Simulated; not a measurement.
## LaGe2Pd2 (I4/mmm): vibrational entropy S against temperature, fitted and tested on a withheld row

System: LaGe2Pd2 (I4/mmm), 1 La, 2 Ge and 2 Pd in the cell. Cell as run: a = 5.900, b = 5.900, c = 5.900 Å, angles 136.9, 136.9, 62.6°, 5 atoms. From the study “Lattice dynamics of LaGe2Pd2 (I4/mmm)”.

Method: DFT PBEsol, scalar-relativistic, plane waves, PAW. Settings shared by all rows: cutoff 420 eV, 12×12×12 k-mesh, 4×4×4 q-mesh, Methfessel-Paxton occupations, smearing width 0.15 eV. The phonon runs are without spin polarisation, although the cell has an odd electron count. Spin-orbit coupling is left out, which can matter for the heavy elements here. These are harmonic frequencies at zero temperature: anharmonic shifts, linewidths and thermal expansion are left out.

Harmonic thermodynamic functions per atom, from the density of states. Interpolated from a 4×4×4 q mesh.

The table, with one value held back:

| temperature (K) | vibrational entropy S (J/mol-atom/K) |
| --- | --- |
| 0 | 0.00 |
| 50 | 5.89 |
| 100 | 15.97 |
| 200 | 30.55 |
| 300 | ? |
| 400 | 47.06 |
| 500 | 52.53 |
| 600 | 57.02 |
| 700 | 60.83 |
| 800 | 64.14 |
| 900 | 67.07 |
| 1000 | 69.68 |

**Question.** Choose a law, fit it, and give the withheld vibrational entropy S (temperature = 300 K).

**Law.** At high temperature the harmonic entropy is S = 3R [ln(T/θ₀) + 1] + b/T², with kθ₀ the geometric mean of ħω, so S − 3R ln T is a straight line in 1/T² (3R = 24.943 J/(mol K), T in K). Only rows from 300 K up are used. In symbols, S − 3R ln T = c0 + c1 (10⁴/T²), with vibrational entropy S in J/mol-atom/K.

**Fit.** Least squares on 7 rows: the means are 0.026951 for 10⁴/T² and -102.545 for S − 3R ln T; the sums about the means are Sxx = 0.00210642 and Sxy = 0.00939191. So c1 = Sxy/Sxx = 4.4587 and c0 = -102.545 − c1 × 0.026951 = -102.665.

| temperature (K) | 10⁴/T² | S − 3R ln T | computed | fit | computed − fit |
| --- | --- | --- | --- | --- | --- |
| 400 | 0.0625 | -102.3875 | 47.06 | 47.061 | -0.001 |
| 500 | 0.04 | -102.4835 | 52.53 | 52.527 | 0.003 |
| 600 | 0.027778 | -102.5412 | 57.02 | 57.020 | 0.000 |
| 700 | 0.020408 | -102.5762 | 60.83 | 60.832 | -0.002 |
| 800 | 0.015625 | -102.5969 | 64.14 | 64.142 | -0.002 |
| 900 | 0.012346 | -102.6049 | 67.07 | 67.065 | 0.005 |
| 1000 | 0.01 | -102.6229 | 69.68 | 69.682 | -0.002 |

The intercept is 3R (1 − ln θ₀), so θ₀ = exp(1 − c0/3R) = 167 K, or 116 cm⁻¹.

**Prediction.** At temperature = 300 K, 10⁴/T² = 0.11111, the fit gives S − 3R ln T = -102.1696, so the law predicts 40.102 J/mol-atom/K. The computed value is 40.09 J/mol-atom/K, 0.012 below the prediction (under 0.1 % of it). The row lies beyond the fitted rows, so this is an extrapolation.

Cost of the run (DFPT phonons, PBEsol, LaGe2Pd2, 5 atoms, k-mesh 12×12×12, cutoff 420 eV, q-mesh 4×4×4): 34 s of wall time on 1 × NVIDIA GB200 with 16 threads of Arm Neoverse V2, shared host.

[Hosts, paths, dates, database ids (printed as entryN), source tags and the programs' standing remarks are cut or masked in the printed files.]
